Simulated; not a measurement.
# Charge state 0 of H_N in Be3N2 (P6_3/mmc)

Aim: the structure, spin and electronic states of H_N in Be3N2 (P6_3/mmc) with charge 0. The model is a cell of 120 host atoms with 1 N taken out and 1 H put in.

Calculated with an electronic-structure code; plane-wave PAW DFT, PBEsol and r2SCAN; relaxation and single points of a defect supercell.

**1. The starting structure**

The cell holds 120 atoms: 72 Be, 47 N and 1 H. Cell: a = 9.829 Å, b = 9.829 Å, c = 9.710 Å, α = 90.0°, β = 90.0°, γ = 120.0°. It derives from Be3N2 (space group P6_3/mmc). Nearest the centre at fractional (0.500, 0.500, 0.500): H112 at 0.00 Å, Be42 at 1.81 Å, Be70 at 1.81 Å, Be95 at 1.81 Å, Be94 at 1.81 Å, Be101 at 1.81 Å, Be6 at 1.81 Å, Be103 at 2.43 Å.

The host's dielectric constants go in as inputs: (4.54, 4.54, 5.47) for the electrons alone, (11.71, 11.71, 32.82) with the ions, from a response run on this crystal (DFPT, PBEsol) at that run's own cell.

The cell's shortest repeat is 9.7 Å.

**2. Geometry, PBEsol**

Random displacements of about 0.05 Å break the site symmetry at the start, so that the relaxation can reach a distorted minimum if there is one. Forces are taken at one point at (¼, ¼, ¼).

A first try with fixed occupations did not converge (100 cycles in all, 53 s). This run has a Fermi–Dirac width of 0.01 eV.

Input file q0.relax_smeared/input.yaml:

```yaml
crystal:
  lattice:
    - [8.51188336, 4.91433815, 0.0]
    - [-8.51188336, 4.91433815, 0.0]
    - [0.0, 0.0, 9.71005664]
  atoms:
    - { symbol: Be, position: [0.0, 0.33333333, 0.07824696] }
    - { symbol: Be, position: [0.16666667, 0.16666667, 0.07824696] }
    - { symbol: Be, position: [0.33333333, 0.0, 0.07824696] }
    - { symbol: Be, position: [0.0, 0.16666667, 0.57824696] }
    - { symbol: Be, position: [0.16666667, 0.0, 0.57824696] }
    - { symbol: Be, position: [0.33333333, 0.33333333, 0.57824696] }
    - { symbol: Be, position: [0.0, 0.16666667, 0.92175304] }
    - { symbol: Be, position: [0.16666667, 0.0, 0.92175304] }
    - { symbol: Be, position: [0.33333333, 0.33333333, 0.92175304] }
    - { symbol: Be, position: [0.0, 0.33333333, 0.42175304] }
    - { symbol: Be, position: [0.16666667, 0.16666667, 0.42175304] }
    - { symbol: Be, position: [0.33333333, 0.0, 0.42175304] }
    - { symbol: Be, position: [0.0, 0.0, 0.25] }
    - { symbol: Be, position: [0.16666667, 0.33333333, 0.25] }
    - { symbol: Be, position: [0.33333333, 0.16666667, 0.25] }
    - { symbol: Be, position: [0.0, 0.0, 0.75] }
    - { symbol: Be, position: [0.16666667, 0.33333333, 0.75] }
    - { symbol: Be, position: [0.33333333, 0.16666667, 0.75] }
    - { symbol: "N", position: [0.0, 0.0, 0.0] }
    - { symbol: "N", position: [0.16666667, 0.33333333, 0.0] }
    - { symbol: "N", position: [0.33333333, 0.16666667, 0.0] }
    - { symbol: "N", position: [0.0, 0.0, 0.5] }
    - { symbol: "N", position: [0.16666667, 0.33333333, 0.5] }
    - { symbol: "N", position: [0.33333333, 0.16666667, 0.5] }
    - { symbol: "N", position: [0.0, 0.33333333, 0.25] }
    - { symbol: "N", position: [0.16666667, 0.16666667, 0.25] }
    - { symbol: "N", position: [0.33333333, 0.0, 0.25] }
    - { symbol: "N", position: [0.0, 0.16666667, 0.75] }
    - { symbol: "N", position: [0.16666667, 0.0, 0.75] }
    - { symbol: "N", position: [0.33333333, 0.33333333, 0.75] }
    - { symbol: Be, position: [0.0, 0.83333333, 0.07824696] }
    - { symbol: Be, position: [0.16666667, 0.66666667, 0.07824696] }
    - { symbol: Be, position: [0.33333333, 0.5, 0.07824696] }
    - { symbol: Be, position: [0.0, 0.66666667, 0.57824696] }
    - { symbol: Be, position: [0.16666667, 0.5, 0.57824696] }
    - { symbol: Be, position: [0.33333333, 0.83333333, 0.57824696] }
    - { symbol: Be, position: [0.0, 0.66666667, 0.92175304] }
    - { symbol: Be, position: [0.16666667, 0.5, 0.92175304] }
    - { symbol: Be, position: [0.33333333, 0.83333333, 0.92175304] }
    - { symbol: Be, position: [0.0, 0.83333333, 0.42175304] }
    - { symbol: Be, position: [0.16666667, 0.66666667, 0.42175304] }
    - { symbol: Be, position: [0.33333333, 0.5, 0.42175304] }
    - { symbol: Be, position: [0.0, 0.5, 0.25] }
    - { symbol: Be, position: [0.16666667, 0.83333333, 0.25] }
    - { symbol: Be, position: [0.33333333, 0.66666667, 0.25] }
    - { symbol: Be, position: [0.0, 0.5, 0.75] }
    - { symbol: Be, position: [0.16666667, 0.83333333, 0.75] }
    - { symbol: Be, position: [0.33333333, 0.66666667, 0.75] }
    - { symbol: "N", position: [0.0, 0.5, 0.0] }
    - { symbol: "N", position: [0.16666667, 0.83333333, 0.0] }
    - { symbol: "N", position: [0.33333333, 0.66666667, 0.0] }
    - { symbol: "N", position: [0.0, 0.5, 0.5] }
    - { symbol: "N", position: [0.16666667, 0.83333333, 0.5] }
    - { symbol: "N", position: [0.33333333, 0.66666667, 0.5] }
    - { symbol: "N", position: [0.0, 0.83333333, 0.25] }
    - { symbol: "N", position: [0.16666667, 0.66666667, 0.25] }
    - { symbol: "N", position: [0.33333333, 0.5, 0.25] }
    - { symbol: "N", position: [0.0, 0.66666667, 0.75] }
    - { symbol: "N", position: [0.16666667, 0.5, 0.75] }
    - { symbol: "N", position: [0.33333333, 0.83333333, 0.75] }
    - { symbol: Be, position: [0.5, 0.33333333, 0.07824696] }
    - { symbol: Be, position: [0.66666667, 0.16666667, 0.07824696] }
    - { symbol: Be, position: [0.83333333, 0.0, 0.07824696] }
    - { symbol: Be, position: [0.5, 0.16666667, 0.57824696] }
    - { symbol: Be, position: [0.66666667, 0.0, 0.57824696] }
    - { symbol: Be, position: [0.83333333, 0.33333333, 0.57824696] }
    - { symbol: Be, position: [0.5, 0.16666667, 0.92175304] }
    - { symbol: Be, position: [0.66666667, 0.0, 0.92175304] }
    - { symbol: Be, position: [0.83333333, 0.33333333, 0.92175304] }
    - { symbol: Be, position: [0.5, 0.33333333, 0.42175304] }
    - { symbol: Be, position: [0.66666667, 0.16666667, 0.42175304] }
    - { symbol: Be, position: [0.83333333, 0.0, 0.42175304] }
    - { symbol: Be, position: [0.5, 0.0, 0.25] }
    - { symbol: Be, position: [0.66666667, 0.33333333, 0.25] }
    - { symbol: Be, position: [0.83333333, 0.16666667, 0.25] }
    - { symbol: Be, position: [0.5, 0.0, 0.75] }
    - { symbol: Be, position: [0.66666667, 0.33333333, 0.75] }
    - { symbol: Be, position: [0.83333333, 0.16666667, 0.75] }
    - { symbol: "N", position: [0.5, 0.0, 0.0] }
    - { symbol: "N", position: [0.66666667, 0.33333333, 0.0] }
    - { symbol: "N", position: [0.83333333, 0.16666667, 0.0] }
    - { symbol: "N", position: [0.5, 0.0, 0.5] }
    - { symbol: "N", position: [0.66666667, 0.33333333, 0.5] }
    - { symbol: "N", position: [0.83333333, 0.16666667, 0.5] }
    - { symbol: "N", position: [0.5, 0.33333333, 0.25] }
    - { symbol: "N", position: [0.66666667, 0.16666667, 0.25] }
    - { symbol: "N", position: [0.83333333, 0.0, 0.25] }
    - { symbol: "N", position: [0.5, 0.16666667, 0.75] }
    - { symbol: "N", position: [0.66666667, 0.0, 0.75] }
    - { symbol: "N", position: [0.83333333, 0.33333333, 0.75] }
    - { symbol: Be, position: [0.5, 0.83333333, 0.07824696] }
    - { symbol: Be, position: [0.66666667, 0.66666667, 0.07824696] }
    - { symbol: Be, position: [0.83333333, 0.5, 0.07824696] }
    - { symbol: Be, position: [0.5, 0.66666667, 0.57824696] }
    - { symbol: Be, position: [0.66666667, 0.5, 0.57824696] }
    - { symbol: Be, position: [0.83333333, 0.83333333, 0.57824696] }
    - { symbol: Be, position: [0.5, 0.66666667, 0.92175304] }
    - { symbol: Be, position: [0.66666667, 0.5, 0.92175304] }
    - { symbol: Be, position: [0.83333333, 0.83333333, 0.92175304] }
    - { symbol: Be, position: [0.5, 0.83333333, 0.42175304] }
    - { symbol: Be, position: [0.66666667, 0.66666667, 0.42175304] }
    - { symbol: Be, position: [0.83333333, 0.5, 0.42175304] }
    - { symbol: Be, position: [0.5, 0.5, 0.25] }
    - { symbol: Be, position: [0.66666667, 0.83333333, 0.25] }
    - { symbol: Be, position: [0.83333333, 0.66666667, 0.25] }
    - { symbol: Be, position: [0.5, 0.5, 0.75] }
    - { symbol: Be, position: [0.66666667, 0.83333333, 0.75] }
    - { symbol: Be, position: [0.83333333, 0.66666667, 0.75] }
    - { symbol: "N", position: [0.5, 0.5, 0.0] }
    - { symbol: "N", position: [0.66666667, 0.83333333, 0.0] }
    - { symbol: "N", position: [0.83333333, 0.66666667, 0.0] }
    - { symbol: H, position: [0.5, 0.5, 0.5] }
    - { symbol: "N", position: [0.66666667, 0.83333333, 0.5] }
    - { symbol: "N", position: [0.83333333, 0.66666667, 0.5] }
    - { symbol: "N", position: [0.5, 0.83333333, 0.25] }
    - { symbol: "N", position: [0.66666667, 0.66666667, 0.25] }
    - { symbol: "N", position: [0.83333333, 0.5, 0.25] }
    - { symbol: "N", position: [0.5, 0.66666667, 0.75] }
    - { symbol: "N", position: [0.66666667, 0.5, 0.75] }
    - { symbol: "N", position: [0.83333333, 0.83333333, 0.75] }
  host:
    repeats: [2, 2, 1]
    atoms:
      - { symbol: Be, position: [0.0, 0.66666667, 0.07824696] }
      - { symbol: Be, position: [0.33333333, 0.33333333, 0.07824696] }
      # ... 28 more atoms of the perfect host
basis:
  ecutwfc: 420
  xc_grid: 2
hamiltonian:
  xc: pbesol
kpoints:
  mp_grid: { grid: [1, 1, 1], shift: [0.25, 0.25, 0.25] }
scf:
  occupations: { method: fermi_dirac, width: 0.01 }
  max_iter: 100
output:
  forces: true
  charged_corrections:
    epsilon: [4.54, 4.54, 5.47]
    static_epsilon: [11.71, 11.71, 32.82]
    defect_position: [0.5, 0.5, 0.5]
relax:
  f_tol: 0.02
  max_steps: 80
  random_displacement: { amplitude: 0.05, seed: 9431 }
checkpoint:
  write: "../q0.relax_smeared.run"
  compress: false
  write_wavefunctions: true
  write_every: 100000
```

Launch:

```
$ dft run input.yaml --threads 4 --pin off --max-ram 7536MiB --backend cpu --events-out ev --progress --plain --runs-dir out
```

Numbers of over 12 decimals in the logs are rounded to 6 here.

What it wrote:

```text
[... repeated set-up lines and file paths are left out, and long positions are rounded to six places ...]
Engine: dft, aarch64-unknown-linux-gnu
Pseudopotentials: kind: paw
Pseudopotential: Be, paw, valence charge 2, recommended cutoff 420 eV (normal), Be.paw
Pseudopotential: N, paw, valence charge 5, recommended cutoff 420 eV (normal), N.paw
Pseudopotential: H, paw, valence charge 1, recommended cutoff 420 eV (normal), H.paw
Functional definition: PBEsol
  exchange = pbesol_x
  correlation = pbesol_c
Crystal: 120 atoms, lattice volume = 812.349 Å³
Basis set: ecut = 420 eV, 15933 PW (Γ), exchange–correlation on 144×144×144 points (8 copies of the dense FFT grid, shifted against one another)
Bands: 310, of which v1, the nominal top of the filled ones, is band 190 counted from 1 (189 counted from 0)
Symmetry: 1 space group operations
k-points: 1
Non-local potential: Be, projectors of the file, l = 0: 2, l = 1: 2, l = 2: 1
Non-local potential: N, projectors of the file, l = 0: 2, l = 1: 2, l = 2: 1
Non-local potential: H, projectors of the file, l = 0: 2, l = 1: 1
PAW form: soft (Blöchl's): semilocal exchange-correlation on the pseudo side does not see the compensation charge
PAW frozen core: Be, regenerated for the run's functional, and the local potential with it (the file was generated under x = pbe(κ = 0.804, μ = 0.219515), c = pbe(β = 0.066725))
PAW frozen core: N, regenerated for the run's functional, and the local potential with it (the file was generated under x = pbe(κ = 0.804, μ = 0.219515), c = pbe(β = 0.066725))
PAW one-centre angular grid: Be, 110 points (default); XC on 64 Gauss nodes
PAW one-centre angular grid: N, 110 points (default); XC on 64 Gauss nodes
PAW one-centre angular grid: H, 110 points (default); XC on 64 Gauss nodes
Initial density: superposition of atomic densities (neutral atoms: chi_scale 0, normalization atom), corrected by the library's trained network
Initial wavefunctions: pseudopotential atomic-orbital guess
Functional: x = pbesol(κ = 0.804, μ = 0.123457), c = pbesol(β = 0.046)
SCF iter   1: F=—  HF=-24434.224454 eV  |F-HF|=—  |Δ(HF+E_count)|=         —  Δρ=1.41e-2  dr2=3.19e0  ethr=1.77e-3  ⟨swp⟩=7.0  Hψ=1761  notcnv=0  defer=87
preconditioner: auto → Resta (q_TF=auto, 2.404 Å⁻¹)  ε∞=4.0  [insulator: Δε(μ)=0.164 eV  Ē_g=14.730 eV  σ=0.010 eV  W_gap=1.00  n_scr=198 (ndim 8)  ℏωp=25.4 eV  f_vac=0.000  D(μ)=0.11/eV (n_scr^D=0)  ε∞_Penn≈4.0]
SCF iter   2: F=—  HF=-24433.547769 eV  |F-HF|=—  |Δ(HF+E_count)|=   6.77e-1  Δρ=7.07e-3  dr2=8.63e-1  ethr=8.40e-4  ⟨swp⟩=2.0  Hψ=363  notcnv=0  defer=106
SCF iter   3: F=—  HF=-24433.483000 eV  |F-HF|=—  |Δ(HF+E_count)|=   6.48e-2  Δρ=6.39e-3  dr2=6.65e-1  ethr=2.27e-4  ⟨swp⟩=2.0  Hψ=198  notcnv=0  defer=115
SCF iter   4: F=—  HF=-24433.395461 eV  |F-HF|=—  |Δ(HF+E_count)|=   8.75e-2  Δρ=3.71e-3  dr2=2.22e-1  ethr=1.75e-4  ⟨swp⟩=2.0  Hψ=343  notcnv=0  defer=115
SCF iter   5: F=—  HF=-24433.380945 eV  |F-HF|=—  |Δ(HF+E_count)|=   1.45e-2  Δρ=2.32e-3  dr2=8.81e-2  ethr=5.84e-5  ⟨swp⟩=3.0  Hψ=371  notcnv=0  defer=110
SCF iter   6: F=—  HF=-24433.374915 eV  |F-HF|=—  |Δ(HF+E_count)|=   6.03e-3  Δρ=1.25e-3  dr2=3.26e-2  ethr=2.32e-5  ⟨swp⟩=1.0  Hψ=200  notcnv=0  defer=110
SCF iter   7: F=—  HF=-24433.380271 eV  |F-HF|=—  |Δ(HF+E_count)|=   5.36e-3  Δρ=4.81e-3  dr2=2.98e-1  ethr=8.57e-6  ⟨swp⟩=2.0  Hψ=353  notcnv=0  defer=110  recentre
SCF iter   8: F=—  HF=-24433.370275 eV  |F-HF|=—  |Δ(HF+E_count)|=   1.00e-2  Δρ=6.84e-4  dr2=7.98e-3  ethr=8.57e-6  ⟨swp⟩=2.0  Hψ=345  notcnv=0  defer=110
SCF iter   9: F=—  HF=-24433.369651 eV  |F-HF|=—  |Δ(HF+E_count)|=   6.24e-4  Δρ=6.44e-4  dr2=5.80e-3  ethr=2.10e-6  ⟨swp⟩=2.0  Hψ=311  notcnv=0  defer=110
SCF iter  10: F=—  HF=-24433.369419 eV  |F-HF|=—  |Δ(HF+E_count)|=   2.32e-4  Δρ=3.96e-4  dr2=2.23e-3  ethr=1.53e-6  ⟨swp⟩=1.0  Hψ=200  notcnv=0  defer=110
SCF iter  11: F=—  HF=-24433.369283 eV  |F-HF|=—  |Δ(HF+E_count)|=   1.36e-4  Δρ=1.11e-4  dr2=1.96e-4  ethr=5.86e-7  ⟨swp⟩=1.0  Hψ=200  notcnv=0  defer=110
SCF iter  12: F=-24433.369264 eV  HF=-24433.369268 eV  |F-HF|=3.84e-6  |Δ(HF+E_count)|=   1.50e-5  Δρ=1.43e-5  dr2=4.87e-6  ethr=2.63e-9  ⟨swp⟩=3.0  Hψ=774  notcnv=0
SCF 1 converged in 12 iterations: F = -24433.369264 eV  dr2 = 4.87e-6
  greatest PAW one-centre occupation: 0.789 electrons in one spin orbital (limit 2), on the N atom at site 87 (counted from 0), in its partial waves of l = 0
relax step   1: F+E_penalty+E_count = -24433.36926409 eV  Δ(F+E_penalty+E_count) = +0.000e0 eV  max|allowed force component| = 1.606e0 eV/Å  Δτ_max = 0.0000 Å  (12 SCF iters, dr2 threshold 1.00e-5 eV, accepted)
[...]
relax step   2: F+E_penalty+E_count = -24435.65831732 eV  Δ(F+E_penalty+E_count) = -2.289e0 eV  max|allowed force component| = 1.034e0 eV/Å  Δτ_max = 0.1316 Å  (7 SCF iters, dr2 threshold 1.00e-4 eV, accepted)
relax step   3: F+E_penalty+E_count = -24436.56715818 eV  Δ(F+E_penalty+E_count) = -9.088e-1 eV  max|allowed force component| = 8.170e-1 eV/Å  Δτ_max = 0.1710 Å  (6 SCF iters, dr2 threshold 6.69e-5 eV, accepted)
relax step   4: F+E_penalty+E_count = -24436.94713537 eV  Δ(F+E_penalty+E_count) = -3.800e-1 eV  max|allowed force component| = 4.007e-1 eV/Å  Δτ_max = 0.0769 Å  (6 SCF iters, dr2 threshold 1.00e-4 eV, accepted)
relax step   5: F+E_penalty+E_count = -24436.85041551 eV  Δ(F+E_penalty+E_count) = +9.672e-2 eV  max|allowed force component| = 9.587e-1 eV/Å  Δτ_max = 0.2000 Å  (6 SCF iters, dr2 threshold 3.86e-5 eV, rejected (line search))
relax step   6: F+E_penalty+E_count = -24437.11382650 eV  Δ(F+E_penalty+E_count) = -1.667e-1 eV  max|allowed force component| = 1.102e-1 eV/Å  Δτ_max = 0.0866 Å  (7 SCF iters, accepted)
relax step   7: F+E_penalty+E_count = -24437.12797357 eV  Δ(F+E_penalty+E_count) = -1.415e-2 eV  max|allowed force component| = 1.421e-1 eV/Å  Δτ_max = 0.0217 Å  (6 SCF iters, dr2 threshold 9.20e-7 eV, accepted)
relax step   8: F+E_penalty+E_count = -24437.14941520 eV  Δ(F+E_penalty+E_count) = -2.144e-2 eV  max|allowed force component| = 4.235e-1 eV/Å  Δτ_max = 0.0504 Å  (6 SCF iters, dr2 threshold 1.53e-6 eV, accepted)
relax step   9: F+E_penalty+E_count = -24437.22570866 eV  Δ(F+E_penalty+E_count) = -7.629e-2 eV  max|allowed force component| = 9.164e-1 eV/Å  Δτ_max = 0.1031 Å  (6 SCF iters, dr2 threshold 1.00e-4 eV, accepted)
relax step  10: F+E_penalty+E_count = -24437.52642860 eV  Δ(F+E_penalty+E_count) = -3.007e-1 eV  max|allowed force component| = 1.419e0 eV/Å  Δτ_max = 0.1962 Å  (6 SCF iters, dr2 threshold 1.00e-4 eV, accepted)
relax step  11: F+E_penalty+E_count = -24437.82604747 eV  Δ(F+E_penalty+E_count) = -2.996e-1 eV  max|allowed force component| = 9.871e-1 eV/Å  Δτ_max = 0.1950 Å  (6 SCF iters, dr2 threshold 1.00e-4 eV, accepted)
relax step  12: F+E_penalty+E_count = -24437.99858632 eV  Δ(F+E_penalty+E_count) = -1.725e-1 eV  max|allowed force component| = 3.620e-1 eV/Å  Δτ_max = 0.1921 Å  (6 SCF iters, dr2 threshold 1.00e-4 eV, accepted)
relax step  13: F+E_penalty+E_count = -24438.05195054 eV  Δ(F+E_penalty+E_count) = -5.336e-2 eV  max|allowed force component| = 2.500e-1 eV/Å  Δτ_max = 0.2000 Å  (6 SCF iters, dr2 threshold 1.76e-5 eV, accepted)
relax step  14: F+E_penalty+E_count = -24438.07179085 eV  Δ(F+E_penalty+E_count) = -1.984e-2 eV  max|allowed force component| = 1.127e-1 eV/Å  Δτ_max = 0.0489 Å  (6 SCF iters, dr2 threshold 8.41e-6 eV, accepted)
relax step  15: F+E_penalty+E_count = -24438.05030757 eV  Δ(F+E_penalty+E_count) = +2.148e-2 eV  max|allowed force component| = 3.969e-1 eV/Å  Δτ_max = 0.0841 Å  (6 SCF iters, dr2 threshold 2.58e-6 eV, rejected (line search))
relax step  16: F+E_penalty+E_count = -24438.08118010 eV  Δ(F+E_penalty+E_count) = -9.389e-3 eV  max|allowed force component| = 5.385e-2 eV/Å  Δτ_max = 0.0323 Å  (6 SCF iters, accepted)
relax step  17: F+E_penalty+E_count = -24438.08396323 eV  Δ(F+E_penalty+E_count) = -2.783e-3 eV  max|allowed force component| = 2.067e-2 eV/Å  Δτ_max = 0.0288 Å  (6 SCF iters, dr2 threshold 5.89e-7 eV, accepted)
[...]
relax step  18: F+E_penalty+E_count = -24438.08428879 eV  Δ(F+E_penalty+E_count) = -3.256e-4 eV  max|allowed force component| = 1.842e-2 eV/Å  Δτ_max = 0.0097 Å  (6 SCF iters, accepted)
NSCF: frozen V_eff on 1 k-points
the band table was solved once a step of the walk had ended and its energy, with any forces and stress, was formed, with the checks that follow a solve (1401 applications of the Hamiltonian). They found nothing against the state; [...]
SCF converged after 6 iterations
Free energy (F): -24438.084289 eV
Harris-Foulkes:  -24438.084289 eV  (|F-HF|=5.93e-10)
Internal energy: -24438.084289 eV  (E = F + TS)
E sigma→0 (E₀):  -24438.084289 eV
Fermi energy:    10.682472 eV
--- Per-component energies (eV) ---
  E_band       = 642.842427
  E_kinetic    = 7857.738086
  E_local      = -9769.125682  (includes V_loc(G=0)·N_el)
  E_nonlocal   = 2478.122851
  E_hartree    = 3135.158006
  E_xc         = -4285.999150
  E_vxc        = -5170.485307  (∫ρ·V_xc dr)
  E_paw        = -9899.493408  (= ΣΔE_a)
  E_vpaw       = -1023.725424  (= ΣTr[D̂ρ^β])
  E_aug_tail   = 0.003180  (compensation charges beyond the density's cutoff)
  E_ewald      = -13956.495071
  E_core_change = 2.006900  (= ΣΔE_core)
  E_smearing   = -0.000000  (= −TS)
  E_closure    = 0.000000  (closes the sum)
  Σ components = -24438.084289   (vs F -24438.084289, Δ=0.00e0)
--- Forces (eV/Å), atoms counted from 1 ---
  atom   1  Be    -0.00045460    -0.00009822     0.00131155
  atom   2  Be     0.00045377    -0.00115265    -0.00049879
  [... 3 atoms left out ...]
  atom   6  Be     0.00047416    -0.00194164    -0.00737765
  [... 35 atoms left out ...]
  atom  42  Be     0.00395706    -0.00167399     0.00492721
  [... 27 atoms left out ...]
  atom  70  Be    -0.00401928    -0.00146027     0.00297195
  [... 12 atoms left out ...]
  atom  83  N     -0.00077894    -0.00113316    -0.00129576
  [... 10 atoms left out ...]
  atom  94  Be    -0.01131013     0.00781065    -0.00437505
  atom  95  Be     0.00910405     0.01112275    -0.00784786
  [... 5 atoms left out ...]
  atom 101  Be     0.00065065    -0.00454860     0.00461048
  [... 1 atom left out ...]
  atom 103  Be     0.00093353    -0.00834472    -0.00218284
  [... 2 atoms left out ...]
  atom 106  Be    -0.00138431     0.00443018     0.01841562
  [... 5 atoms left out ...]
  atom 112  H     -0.00014822     0.00428142     0.00530202
  [... 8 atoms left out ...]
  max |Σ_I F_I| component: 6.61e-5 eV/Å
--- Band table (eV) ---
  k-point 0: bands = ["-8.2884", "-8.0108", "-8.0106", "-7.9068", [... 302 left out ...] "19.3739", "19.4322", "19.4387", "19.5224"]
--- Relaxed structure (18 steps of the walk, 16 accepted, 0 SCFs on fresh bases) ---
  F+E_penalty+E_count = -24438.08428879 eV   max|allowed force component| = 1.842e-2 eV/Å
  atoms:
    - { symbol: Be, position: [-0.002727, 0.333250, 0.076868] }
    - { symbol: Be, position: [0.164492, 0.164941, 0.075444] }
    [... 3 atoms left out ...]
    - { symbol: Be, position: [0.319532, 0.319979, 0.570271] }
    [... 35 atoms left out ...]
    - { symbol: Be, position: [0.321135, 0.477921, 0.417837] }
    [... 27 atoms left out ...]
    - { symbol: Be, position: [0.477497, 0.321624, 0.417854] }
    [... 12 atoms left out ...]
    - { symbol: N, position: [0.663852, 0.338387, 0.497785] }
    [... 10 atoms left out ...]
    - { symbol: Be, position: [0.510800, 0.685274, 0.580641] }
    - { symbol: Be, position: [0.684800, 0.511237, 0.580663] }
    [... 5 atoms left out ...]
    - { symbol: Be, position: [0.684171, 0.684638, 0.429007] }
    [... 1 atom left out ...]
    - { symbol: Be, position: [0.493042, 0.493514, 0.267884] }
    [... 2 atoms left out ...]
    - { symbol: Be, position: [0.501091, 0.501544, 0.749304] }
    [... 5 atoms left out ...]
    - { symbol: H, position: [0.586112, 0.586587, 0.547177] }
    [... 8 atoms left out ...]
```

Wall time 3.4 min (4 threads of Arm Neoverse V2, shared host); peak memory 1.7 GiB.

(Part 1 of 2 ends here.)

[Logs are printed without paths, hosts, clocks, repeated set-up lines and the standing remarks that a program may print on its own settings, such as how far it seeks lower states.]

[Hosts, paths, dates, database ids (printed as entryN), source tags and the programs' standing remarks are cut or masked in the printed files.]

[A defect's name tells the site on which it was built; relaxed atoms can leave that site.]

[For some hosts the program warned that the k-mesh of the response run may be too coarse for force constants and the static dielectric constant; such warnings are not shown here.]
